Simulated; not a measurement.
**Cs2AgBiF6 (Fm-3m): G0W0 levels on several kinds of atomic data**

How far do the atomic datasets move the G0W0 levels of Cs2AgBiF6 (Fm-3m)?

Program: an electronic-structure code. Level of theory: G0W0 on PBE, plane waves, several kinds of atomic data. Results are calculated unless marked as measured.

In doubt: one-shot GW on d or f shells is unsure, so the values of those runs are not to be relied on.

## (1) The starting structure

It takes space group Fm-3m (No. 225, cubic). The conventional cell has a = 9.348 Å, b = 9.348 Å, c = 9.348 Å, α = 90.00°, β = 90.00°, γ = 90.00°. Cs has 12 F at 3.31 Å nearest. Nearest to Ag lie 6 F at 2.42 Å. Nearest to Bi lie 6 F at 2.26 Å. Nearest to F lie 1 Bi at 2.26 Å and 1 Ag at 2.42 Å and 4 Cs at 3.31 Å. Farther neighbours and most contacts between anions are not listed.

The cell and positions are those that the Materials Project relaxed with its own functionals (PBE, PBE+U or r2SCAN), kept fixed. Spin-orbit coupling is left out unless a step names it.

## (2) PAW set soft_1 data

Now the one-shot GW correction: screening in the RPA, then the self-energy of the levels asked for. This step takes PAW set soft_1 files.

This step: G0W0 on PBE, plane waves, PAW; PAW set soft_1.

input.yaml

```yaml
crystal:
  lattice:
    - [0.0, 4.6740694725, 4.6740694725]
    - [4.6740694725, 0.0, 4.6740694725]
    - [4.6740694725, 4.6740694725, 0.0]
  atoms:
    - { symbol: Cs, position: [0.75, 0.75, 0.75] }
    - { symbol: Cs, position: [0.25, 0.25, 0.25] }
    - { symbol: Ag, position: [0.5, 0.5, 0.5] }
    - { symbol: Bi, position: [0.0, 0.0, 0.0] }
    - { symbol: F, position: [0.75872864, 0.24127136, 0.24127136] }
    - { symbol: F, position: [0.24127136, 0.24127136, 0.75872864] }
    - { symbol: F, position: [0.24127136, 0.75872864, 0.75872864] }
    - { symbol: F, position: [0.24127136, 0.75872864, 0.24127136] }
    - { symbol: F, position: [0.75872864, 0.24127136, 0.75872864] }
    - { symbol: F, position: [0.75872864, 0.75872864, 0.24127136] }
kpoints:
  mp_grid: { grid: [2, 2, 2] }
hamiltonian:
  xc: pbe
  pseudopotentials: { kind: paw, paw: { folder: soft_1 } }
scf:
  occupations: { method: fixed }
gw:
  n_empty_bands: 851
  ecut_chi: 150.0
  qp_bands: [v6, c3]
  qp_kpoints: [[0, 0, 0]]
  screening: { model: contour_deformation }
```

Run with:

```sh
$ dft run input.yaml --threads 2 --pin off --max-ram 92160MiB --backend cuda --events-out ev --progress --plain --runs-dir out --devices 1 --max-vram 13GiB
```

Numbers of over 12 decimals in the logs are rounded to 6 here.

Output:

```text
GPUs: using 1 of 1 available (devices: 1).
Engine: dft, x86_64-unknown-linux-gnu
Pseudopotentials: kind: paw
Pseudopotential: Cs, paw, valence charge 9, recommended cutoff 420 eV (normal), soft_1/Cs.paw
Pseudopotential: Ag, paw, valence charge 19, recommended cutoff 420 eV (normal), soft_1/Ag.paw
Pseudopotential: Bi, paw, valence charge 15, recommended cutoff 420 eV (normal), soft_1/Bi.paw
Pseudopotential: F, paw, valence charge 7, recommended cutoff 420 eV (normal), soft_1/F.paw
Functional definition: PBE
  parameter kappa = 0.804
  parameter beta = 0.066725
  exchange = pbe_x(kappa = kappa, mu = beta*pi^2/3)
  correlation = pbe_c(beta = beta)
device memory: the entry about to start is reckoned to put 2.7 GiB on a device that reports 44.9 GiB free (of which the cap on the GPU budget leaves the run 13.0 GiB)
GPU FFT provider: cuFFT
GPU libraries: cuBLAS 13.8.2, cuFFT 12.4.0, cuSOLVER 12.3.4
Crystal: 10 atoms, lattice volume = 204.228 Å³
Basis set: ecut = 420 eV, 4015 PW (Γ)
Bands: 57, of which v1, the nominal top of the filled ones, is band 47 counted from 1 (46 counted from 0)
Symmetry: 48 space group operations
Space group: Fm-3m (ITA 225), of the structure as read, at distance tolerance 5.9e-5 Å
k-points: 3 of 8
Non-local potential: Cs, projectors of the file, l = 0: 3, l = 1: 2, l = 2: 2, l = 3: 2
Non-local potential: Ag, projectors of the file, l = 0: 3, l = 1: 2, l = 2: 2, l = 3: 1
Non-local potential: Bi, projectors of the file, l = 0: 2, l = 1: 2, l = 2: 2, l = 3: 1
Non-local potential: F, projectors of the file, l = 0: 2, l = 1: 2, l = 2: 1
PAW form: soft (Blöchl's): semilocal exchange-correlation on the pseudo side does not see the compensation charge
PAW one-centre angular grid: Cs, 194 points (default); XC on 64 Gauss nodes
PAW one-centre angular grid: Ag, 590 points (default); XC on 64 Gauss nodes
PAW one-centre angular grid: Bi, 590 points (default); XC on 64 Gauss nodes
PAW one-centre angular grid: F, 110 points (default); XC on 64 Gauss nodes
Initial density: superposition of atomic densities (chi_scale 0.1, normalization cell, long waves kept (reshape's long-wave potential 0.01 eV rms))
Initial wavefunctions: pseudopotential atomic-orbital guess
GPU buffer pool allocated for 91125 grid points (all kernels)
GPU transforms: local potential and band sums: pruned to the plane-wave sphere, on 45×45×45
Functional: x = pbe(κ = 0.804, μ = 0.219515), c = pbe(β = 0.066725)
SCF iter   1: F=—  HF=-36200.805166 eV  |F-HF|=—  |Δ(HF+E_count)|=         —  Δρ=1.58e-1  dr2=4.63e1  ethr=3.10e-3  ⟨swp⟩=5.0  Hψ=563  notcnv=0  defer=15
preconditioner: auto → Resta (q_TF=auto, 2.397 Å⁻¹)  ε∞=4.2  [insulator: Δε(μ)=1.099 eV  Ē_g=12.241 eV  n_scr=58 (ndim 8)  ℏωp=22.0 eV  f_vac=0.019  ε∞_Penn≈4.2]
SCF iter   2: F=—  HF=-36189.421292 eV  |F-HF|=—  |Δ(HF+E_count)|=    1.14e1  Δρ=6.08e-2  dr2=5.07e0  ethr=3.10e-3  ⟨swp⟩=4.0  Hψ=437  notcnv=0  defer=19
SCF iter   3: F=—  HF=-36188.366227 eV  |F-HF|=—  |Δ(HF+E_count)|=    1.06e0  Δρ=1.75e-2  dr2=1.11e0  ethr=3.10e-3  ⟨swp⟩=2.0  Hψ=324  notcnv=0  defer=19
SCF iter   4: F=—  HF=-36188.065100 eV  |F-HF|=—  |Δ(HF+E_count)|=   3.01e-1  Δρ=4.90e-3  dr2=1.03e-1  ethr=1.19e-3  ⟨swp⟩=2.3  Hψ=280  notcnv=0  defer=23
SCF iter   5: F=—  HF=-36188.044786 eV  |F-HF|=—  |Δ(HF+E_count)|=   2.03e-2  Δρ=2.12e-3  dr2=1.13e-2  ethr=1.10e-4  ⟨swp⟩=2.7  Hψ=281  notcnv=0  defer=22
SCF iter   6: F=—  HF=-36188.047034 eV  |F-HF|=—  |Δ(HF+E_count)|=   2.25e-3  Δρ=9.83e-4  dr2=1.45e-3  ethr=1.20e-5  ⟨swp⟩=3.0  Hψ=336  notcnv=0  defer=22
SCF iter   7: F=—  HF=-36188.046873 eV  |F-HF|=—  |Δ(HF+E_count)|=   1.60e-4  Δρ=1.39e-4  dr2=3.73e-5  ethr=1.54e-6  ⟨swp⟩=2.0  Hψ=304  notcnv=0  defer=22
SCF iter   8: F=—  HF=-36188.046889 eV  |F-HF|=—  |Δ(HF+E_count)|=   1.54e-5  Δρ=3.50e-5  dr2=3.18e-6  ethr=3.97e-8  ⟨swp⟩=2.0  Hψ=305  notcnv=0  defer=18
SCF iter   9: F=—  HF=-36188.046889 eV  |F-HF|=—  |Δ(HF+E_count)|=   3.32e-7  Δρ=7.24e-6  dr2=1.54e-7  ethr=3.39e-9  ⟨swp⟩=2.0  Hψ=296  notcnv=0  defer=18
SCF iter  10: F=-36188.046889 eV  HF=-36188.046889 eV  |F-HF|=1.37e-8  |Δ(HF+E_count)|=   1.41e-7  Δρ=2.00e-6  dr2=1.12e-8  ethr=1.06e-10  ⟨swp⟩=11.3  Hψ=711  notcnv=0
SCF 1 converged in 10 iterations: F = -36188.046889 eV  dr2 = 1.12e-8
[...]
device memory: the entry about to start is reckoned to put 3.4 GiB on a device that reports 44.0 GiB free (of which the cap on the GPU budget leaves the run 13.0 GiB)
NSCF: frozen V_eff on 3 k-points
[...]
device memory: the entry about to start is reckoned to put 4.9 GiB on a device that reports 43.0 GiB free (of which the cap on the GPU budget leaves the run 13.0 GiB)
NSCF: frozen V_eff on 3 k-points
G₀W₀ screening: q 1/3
[... further progress lines ...]
device memory: the entry about to start is reckoned to put 1.2 GiB on a device that reports 44.8 GiB free (of which the cap on the GPU budget leaves the run 13.0 GiB)
NSCF: frozen V_eff on 1 k-points
device memory: the entry about to start is reckoned to put 1.2 GiB on a device that reports 44.8 GiB free (of which the cap on the GPU budget leaves the run 13.0 GiB)
NSCF: frozen V_eff on 1 k-points
SCF converged after 10 iterations
Free energy (F): -36188.046889 eV
Harris-Foulkes:  -36188.046889 eV  (|F-HF|=1.37e-8)
Internal energy: -36188.046889 eV  (E = F + TS)
E sigma→0 (E₀):  -36188.046889 eV
Fermi energy:    6.050298 eV
--- Per-component energies (eV) ---
  E_band       = -769.078642
  E_kinetic    = 2195.459029
  E_local      = -9609.264019  (includes V_loc(G=0)·N_el)
  E_nonlocal   = 1013.156642
  E_hartree    = 4038.892679
  E_xc         = -1135.264903
  E_vxc        = -1203.712087  (∫ρ·V_xc dr)
  E_paw        = -25966.996222  (= ΣΔE_a)
  E_vpaw       = -1242.511967  (= ΣTr[D̂ρ^β])
  E_aug_tail   = 0.004666  (compensation charges beyond the density's cutoff)
  E_ewald      = -6724.034761
  E_smearing   = -0.000000  (= −TS)
  E_closure    = -0.000000  (closes the sum)
  Σ components = -36188.046889   (vs F -36188.046889, Δ=0.00e0)
--- Band table (eV) ---
  k-point 0: bands = [... 43 lower, 4.6044, 4.6044, 5.4587, 5.4587, 9.5001, 9.5001, 9.5001, 9.8407, ... 6 higher]
  k-point 1: bands = [... 43 lower, 4.6263, 4.6263, 5.1625, 5.1625, 8.7402, 10.4038, 10.4038, 11.7990, ... 6 higher]
  k-point 2: bands = [... 43 lower, 4.6706, 4.6706, 5.4617, 6.0503, 9.8981, 10.1601, 10.3532, 10.3532, ... 6 higher]
--- G₀W₀: contour deformation, 7 samples at zero and on the imaginary axis and 1 off it, 8 q-points, 851 empty bands' worth ---
  eigenvalues of the whole cell's RPA ε∞ on this k-mesh (on a slab, of 1 + 4πα/V) = 2.8907, 2.8907, 2.8907; static W/v taken at q = 0 is 0.345933
  bands read: the sum over 898 bands ends inside a degenerate multiplet in 2 slots, whose members it reads at an even weight; the widest, k=0: bands 898 to 900 (counted from 1) at 1/3 each
    ik  band        ε_KS         Σx   Σc(E_QP)       V_xc       Z   E_QP_lin       E_QP  E_QP is
     0    42      3.4372   -25.0798     3.1992   -20.7101  0.7600     2.2252     2.2667  root
     0    43      4.6044   -34.8079     5.2067   -27.9742  0.7444     2.8940     2.9774  root
     0    44      4.6044   -34.8079     5.2067   -27.9742  0.7444     2.8940     2.9774  root
     0    45      4.6044   -34.8079     5.2067   -27.9742  0.7444     2.8940     2.9774  root
     0    46      5.4587   -35.9276     5.2019   -29.2365  0.7495     3.9100     3.9695  root
     0    47      5.4587   -35.9276     5.2019   -29.2365  0.7495     3.9100     3.9695  root
     0    48      9.5001    -9.0250    -3.3698   -13.2837  0.8272    10.3994    10.3891  root
     0    49      9.5001    -9.0250    -3.3698   -13.2837  0.8272    10.3994    10.3891  root
     0    50      9.5001    -9.0250    -3.3698   -13.2837  0.8272    10.3994    10.3891  root
```

Elapsed: 16 s, on 1 × NVIDIA H100 80GB HBM3 (shared by 6 runs) with 2 threads of AMD EPYC 7R13 (Zen 3), shared host; peak memory 1.7 GiB; 17 s of CPU time.

Numbers from this step:

| Property | Result |
| --- | --- |
| bands summed | 898 |
| RPA ε∞ on this mesh (eigenvalues) | 2.891, 2.891, 2.891 |
| plane waves in the screening matrix | 869 |
| q-points in the mesh | 8 |
| least direct G0W0 gap on the computed points | 6.420 eV |

## (3) Hard PAW data

This step: G0W0 on PBE, plane waves, PAW.

input.yaml: that of step 2 with these lines changed.

```diff
@@ -20,3 +20,3 @@
   xc: pbe
-  pseudopotentials: { kind: paw, paw: { folder: soft_1 } }
+  pseudopotentials: { kind: paw, source: dft }
 scf:
```

Output:

```text
GPUs: using 1 of 1 available (devices: 1).
[...]
GPU FFT provider: cuFFT
GPU libraries: cuBLAS 13.8.2, cuFFT 12.4.0, cuSOLVER 12.3.4
Crystal: 10 atoms, lattice volume = 204.228 Å³
Basis set: ecut = 1050 eV, 15665 PW (Γ)
Bands: 62, of which v1, the nominal top of the filled ones, is band 51 counted from 1 (50 counted from 0)
Symmetry: 48 space group operations
[...]
k-points: 3 of 8
[...]
GPU buffer pool allocated for 373248 grid points (all kernels)
[...]
SCF iter   1: F=—  HF=-39941.770398 eV  |F-HF|=—  |Δ(HF+E_count)|=         —  Δρ=1.70e-1  dr2=5.09e1  ethr=3.10e-3  ⟨swp⟩=12.0  Hψ=908  notcnv=0  defer=26
[...]
SCF iter  10: F=-39927.431628 eV  HF=-39927.431628 eV  |F-HF|=1.25e-8  |Δ(HF+E_count)|=   1.65e-7  Δρ=5.06e-6  dr2=4.63e-8  ethr=9.80e-11  ⟨swp⟩=30.0  Hψ=1864  notcnv=0
SCF 1 converged in 10 iterations: F = -39927.431628 eV  dr2 = 4.63e-8
[...]
NSCF: frozen V_eff on 3 k-points
[...]
G₀W₀ screening: q 1/3
[... further progress lines ...]
[...]
SCF converged after 10 iterations
Free energy (F): -39927.431628 eV
[...]
Internal energy: -39927.431628 eV  (E = F + TS)
E sigma→0 (E₀):  -39927.431628 eV
Fermi energy:    6.419534 eV
[...]
--- Band table (eV) ---
  k-point 0: bands = [... 47 lower, 4.9702, 4.9702, 5.8246, 5.8246, 9.8714, 9.8714, 9.8714, 10.2108, ... 7 higher]
  k-point 1: bands = [... 47 lower, 4.9922, 4.9922, 5.5283, 5.5283, 9.1114, 10.7762, 10.7762, 12.1707, ... 7 higher]
  k-point 2: bands = [... 47 lower, 5.0366, 5.0366, 5.8277, 6.4195, 10.2695, 10.5294, 10.7266, 10.7266, ... 7 higher]
[...]
0    46      3.8130   -25.0648     3.2127   -20.6936  0.7597     2.6153     2.6545  root
     0    47      4.9702   -34.7933     5.1460   -27.9591  0.7442     3.1913     3.2820  root
     0    48      4.9702   -34.7933     5.1460   -27.9591  0.7442     3.1913     3.2820  root
     0    49      4.9702   -34.7933     5.1460   -27.9591  0.7442     3.1913     3.2820  root
     0    50      5.8246   -35.9010     5.1405   -29.2087  0.7493     4.2074     4.2727  root
     0    51      5.8246   -35.9010     5.1405   -29.2087  0.7493     4.2074     4.2727  root
     0    52      9.8714    -8.9914    -3.3896   -13.2453  0.8271    10.7452    10.7356  root
     0    53      9.8714    -8.9914    -3.3896   -13.2453  0.8271    10.7452    10.7356  root
     0    54      9.8714    -8.9914    -3.3896   -13.2453  0.8271    10.7452    10.7356  root
```

Elapsed: 23 s, on 1 × NVIDIA H100 80GB HBM3 (shared by 6 runs) with 2 threads; peak memory 2.6 GiB; 23 s of CPU time.

This step gave:

| Item | Value |
| --- | --- |
| bands summed | 902 |
| RPA ε∞ on this mesh (eigenvalues) | 2.892, 2.892, 2.892 |
| plane waves in the screening matrix | 869 |
| q-points in the mesh | 8 |
| least direct G0W0 gap on the computed points | 6.463 eV |

## (4) Norm-conserving data

This step: G0W0 on PBE, plane waves, norm-conserving pseudopotentials.

input.yaml: that of step 3 with these lines changed.

```diff
@@ -20,3 +20,3 @@
   xc: pbe
-  pseudopotentials: { kind: paw, source: dft }
+  pseudopotentials: { kind: nc }
 scf:
```

Output:

```text
GPUs: using 1 of 1 available (devices: 1).
[...]
GPU FFT provider: cuFFT
GPU libraries: cuBLAS 13.8.2, cuFFT 12.4.0, cuSOLVER 12.3.4
Crystal: 10 atoms, lattice volume = 204.228 Å³
Basis set: ecut = 1320 eV, 22219 PW (Γ)
Bands: 57, of which v1, the nominal top of the filled ones, is band 47 counted from 1 (46 counted from 0)
Symmetry: 48 space group operations
[...]
k-points: 3 of 8
[...]
0    45      4.6457   -34.8105     5.1406   -27.9717  0.7439     2.8550     2.9476  root
     0    46      5.4999   -35.9230     5.1337   -29.2280  0.7490     3.8720     3.9386  root
     0    47      5.4999   -35.9230     5.1337   -29.2280  0.7490     3.8720     3.9386  root
     0    48      9.5292    -9.0200    -3.3646   -13.2774  0.8269    10.4324    10.4219  root
     0    49      9.5292    -9.0200    -3.3646   -13.2774  0.8269    10.4324    10.4219  root
     0    50      9.5292    -9.0200    -3.3646   -13.2774  0.8269    10.4324    10.4219  root
[key lines of the parts left out:]
SCF converged after 10 iterations
Free energy (F): -11820.157434 eV
Fermi energy:    6.089082 eV
```

Elapsed: 16 s, on 1 × NVIDIA H100 80GB HBM3 (shared by 6 runs) with 2 threads; peak memory 2.9 GiB; 23 s of CPU time.

This step gave:

| Item | Value |
| --- | --- |
| bands summed | 898 |
| RPA ε∞ on this mesh (eigenvalues) | 2.897, 2.897, 2.897 |
| plane waves in the screening matrix | 869 |
| least direct G0W0 gap on the computed points | 6.483 eV |

## (5) All-electron data

This step: G0W0 on PBE, plane waves, all-electron datasets made for the crystal.

input.yaml: that of step 4 with these lines changed.

```diff
@@ -20,3 +20,3 @@
   xc: pbe
-  pseudopotentials: { kind: nc }
+  pseudopotentials: { kind: all_electron }
 scf:
```

Output:

```text
GPUs: using 1 of 1 available (devices: 1).
[...]
GPU FFT provider: cuFFT
GPU libraries: cuBLAS 13.8.2, cuFFT 12.4.0, cuSOLVER 12.3.4
Crystal: 10 atoms, lattice volume = 204.228 Å³
Basis set: ecut = 3630 eV, 101549 PW (Γ), exchange–correlation on 270×270×270 points (8 copies of the dense FFT grid, shifted against one another)
Bands: 177, of which v1, the nominal top of the filled ones, is band 147 counted from 1 (146 counted from 0)
[...]
0   145     10.7682   -34.7933     5.1159   -27.9737  0.7444     8.9724     9.0645  root
     0   146     11.6215   -35.9013     5.1115   -29.2254  0.7494     9.9908    10.0571  root
     0   147     11.6215   -35.9013     5.1115   -29.2254  0.7494     9.9908    10.0571  root
     0   148     15.6642    -9.0056    -3.3977   -13.2689  0.8275    16.5394    16.5297  root
     0   149     15.6642    -9.0056    -3.3977   -13.2689  0.8275    16.5394    16.5297  root
     0   150     15.6642    -9.0056    -3.3977   -13.2689  0.8275    16.5394    16.5297  root
[key lines of the parts left out:]
SCF converged after 13 iterations
Free energy (F): -1170452.269269 eV
Fermi energy:    12.217495 eV
```

Wall time 3.3 min (1 × NVIDIA H100 80GB HBM3 (shared by 6 runs) with 2 threads); peak memory 10 GiB.

This step gave:

```
bands summed                                 : 998
RPA ε∞ on this mesh (eigenvalues)            : 2.896, 2.896, 2.896
plane waves in the screening matrix          : 869
least direct G0W0 gap on the computed points : 6.473 eV
```

## (6) The levels at Γ

PBE levels at Γ, in eV from the top filled level at Γ, which need not be the valence top:

| band | PAW set soft_1 | hard PAW | norm-conserving | all-electron |
| --- | --- | --- | --- | --- |
| v6 | -2.022 | -2.012 | -2.025 | -2.009 |
| v5 | -0.854 | -0.854 | -0.854 | -0.853 |
| v4 | -0.854 | -0.854 | -0.854 | -0.853 |
| v3 | -0.854 | -0.854 | -0.854 | -0.853 |
| v2 | 0.000 | 0.000 | 0.000 | 0.000 |
| v1 | 0.000 | 0.000 | 0.000 | 0.000 |
| c1 | 4.041 | 4.047 | 4.029 | 4.043 |
| c2 | 4.041 | 4.047 | 4.029 | 4.043 |
| c3 | 4.041 | 4.047 | 4.029 | 4.043 |

G0W0 levels at Γ, in eV from the top filled level at Γ, which need not be the valence top:

| band | PAW set soft_1 | hard PAW | norm-conserving | all-electron |
| --- | --- | --- | --- | --- |
| v6 | -1.703 | -1.618 | -1.622 | -1.590 |
| v5 | -0.992 | -0.991 | -0.991 | -0.993 |
| v4 | -0.992 | -0.991 | -0.991 | -0.993 |
| v3 | -0.992 | -0.991 | -0.991 | -0.993 |
| v2 | 0.000 | 0.000 | 0.000 | 0.000 |
| v1 | 0.000 | 0.000 | 0.000 | 0.000 |
| c1 | 6.420 | 6.463 | 6.483 | 6.473 |
| c2 | 6.420 | 6.463 | 6.483 | 6.473 |
| c3 | 6.420 | 6.463 | 6.483 | 6.473 |

Times are wall times on 1 × NVIDIA H100 80GB HBM3 (shared by 6 runs) with 2 threads of AMD EPYC 7R13 (Zen 3), shared host, good to a factor of about two.

| data | cutoff (eV) | plane waves | electrons | time | host memory (GiB) |
| --- | --- | --- | --- | --- | --- |
| PAW set soft_1 | 420 | 4015 | 94.0 | 16 s | 1.7 |
| hard PAW | 1050 | 15665 | 102.0 | 23 s | 2.6 |
| norm-conserving | 1320 | 22219 | 94.0 | 16 s | 2.9 |
| all-electron | 3630 | 101549 | 294.0 | 3.3 min | 10 |

## (7) Summary of results

```yaml
paw_set_soft_1: direct gap at Γ 6.42 eV (start 4.04 eV)
hard_paw: direct gap at Γ 6.46 eV (start 4.05 eV)
norm_conserving: direct gap at Γ 6.48 eV (start 4.03 eV)
all_electron: direct gap at Γ 6.47 eV (start 4.04 eV)
settings: 2×2×2 mesh, 851 empty bands, screening to 150 eV
```

Against the all-electron run, the direct G0W0 gap at Γ differs by −0.05 eV (PAW set soft_1), −0.01 eV (hard PAW) and +0.01 eV (norm-conserving), and the starting gap by −0.001, +0.004 and −0.01 eV. The largest difference in any level is −0.11 eV, for v6 on PAW set soft_1 data. All runs share mesh, empty bands and screening cutoff, which are modest; harder data converge more slowly in bands, so part of the differences is basis error. Where an edge is built on 6p states of lead, bismuth or thallium, scalar-relativistic gaps usually stand too wide, by a few tenths to over one eV. A d shell, filled or nearly so, lies near the gap. One-shot GW converges very slowly in bands there, not always from below, and on a semilocal start the gap tends to come out low; starts rich in exact exchange can overshoot instead. The many-body steps are scalar-relativistic: spin-orbit coupling is not in them.

[Paths, hosts, dates, memory and timing lines, banners, echoed tables and standing remarks are left out of the program output.]

[Logs are printed without paths, hosts, clocks, repeated set-up lines and the standing remarks that a program may print on its own settings, such as how far it seeks lower states.]

[Runs of the session that timed out or met a known fault of the program may be left out.]

[Cells called generated may have been cut or substituted from an entry of the Crystallography Open Database or the Materials Project.]

[Hosts, paths, dates, database ids (printed as entryN), source tags and the programs' standing remarks are cut or masked in the printed files.]
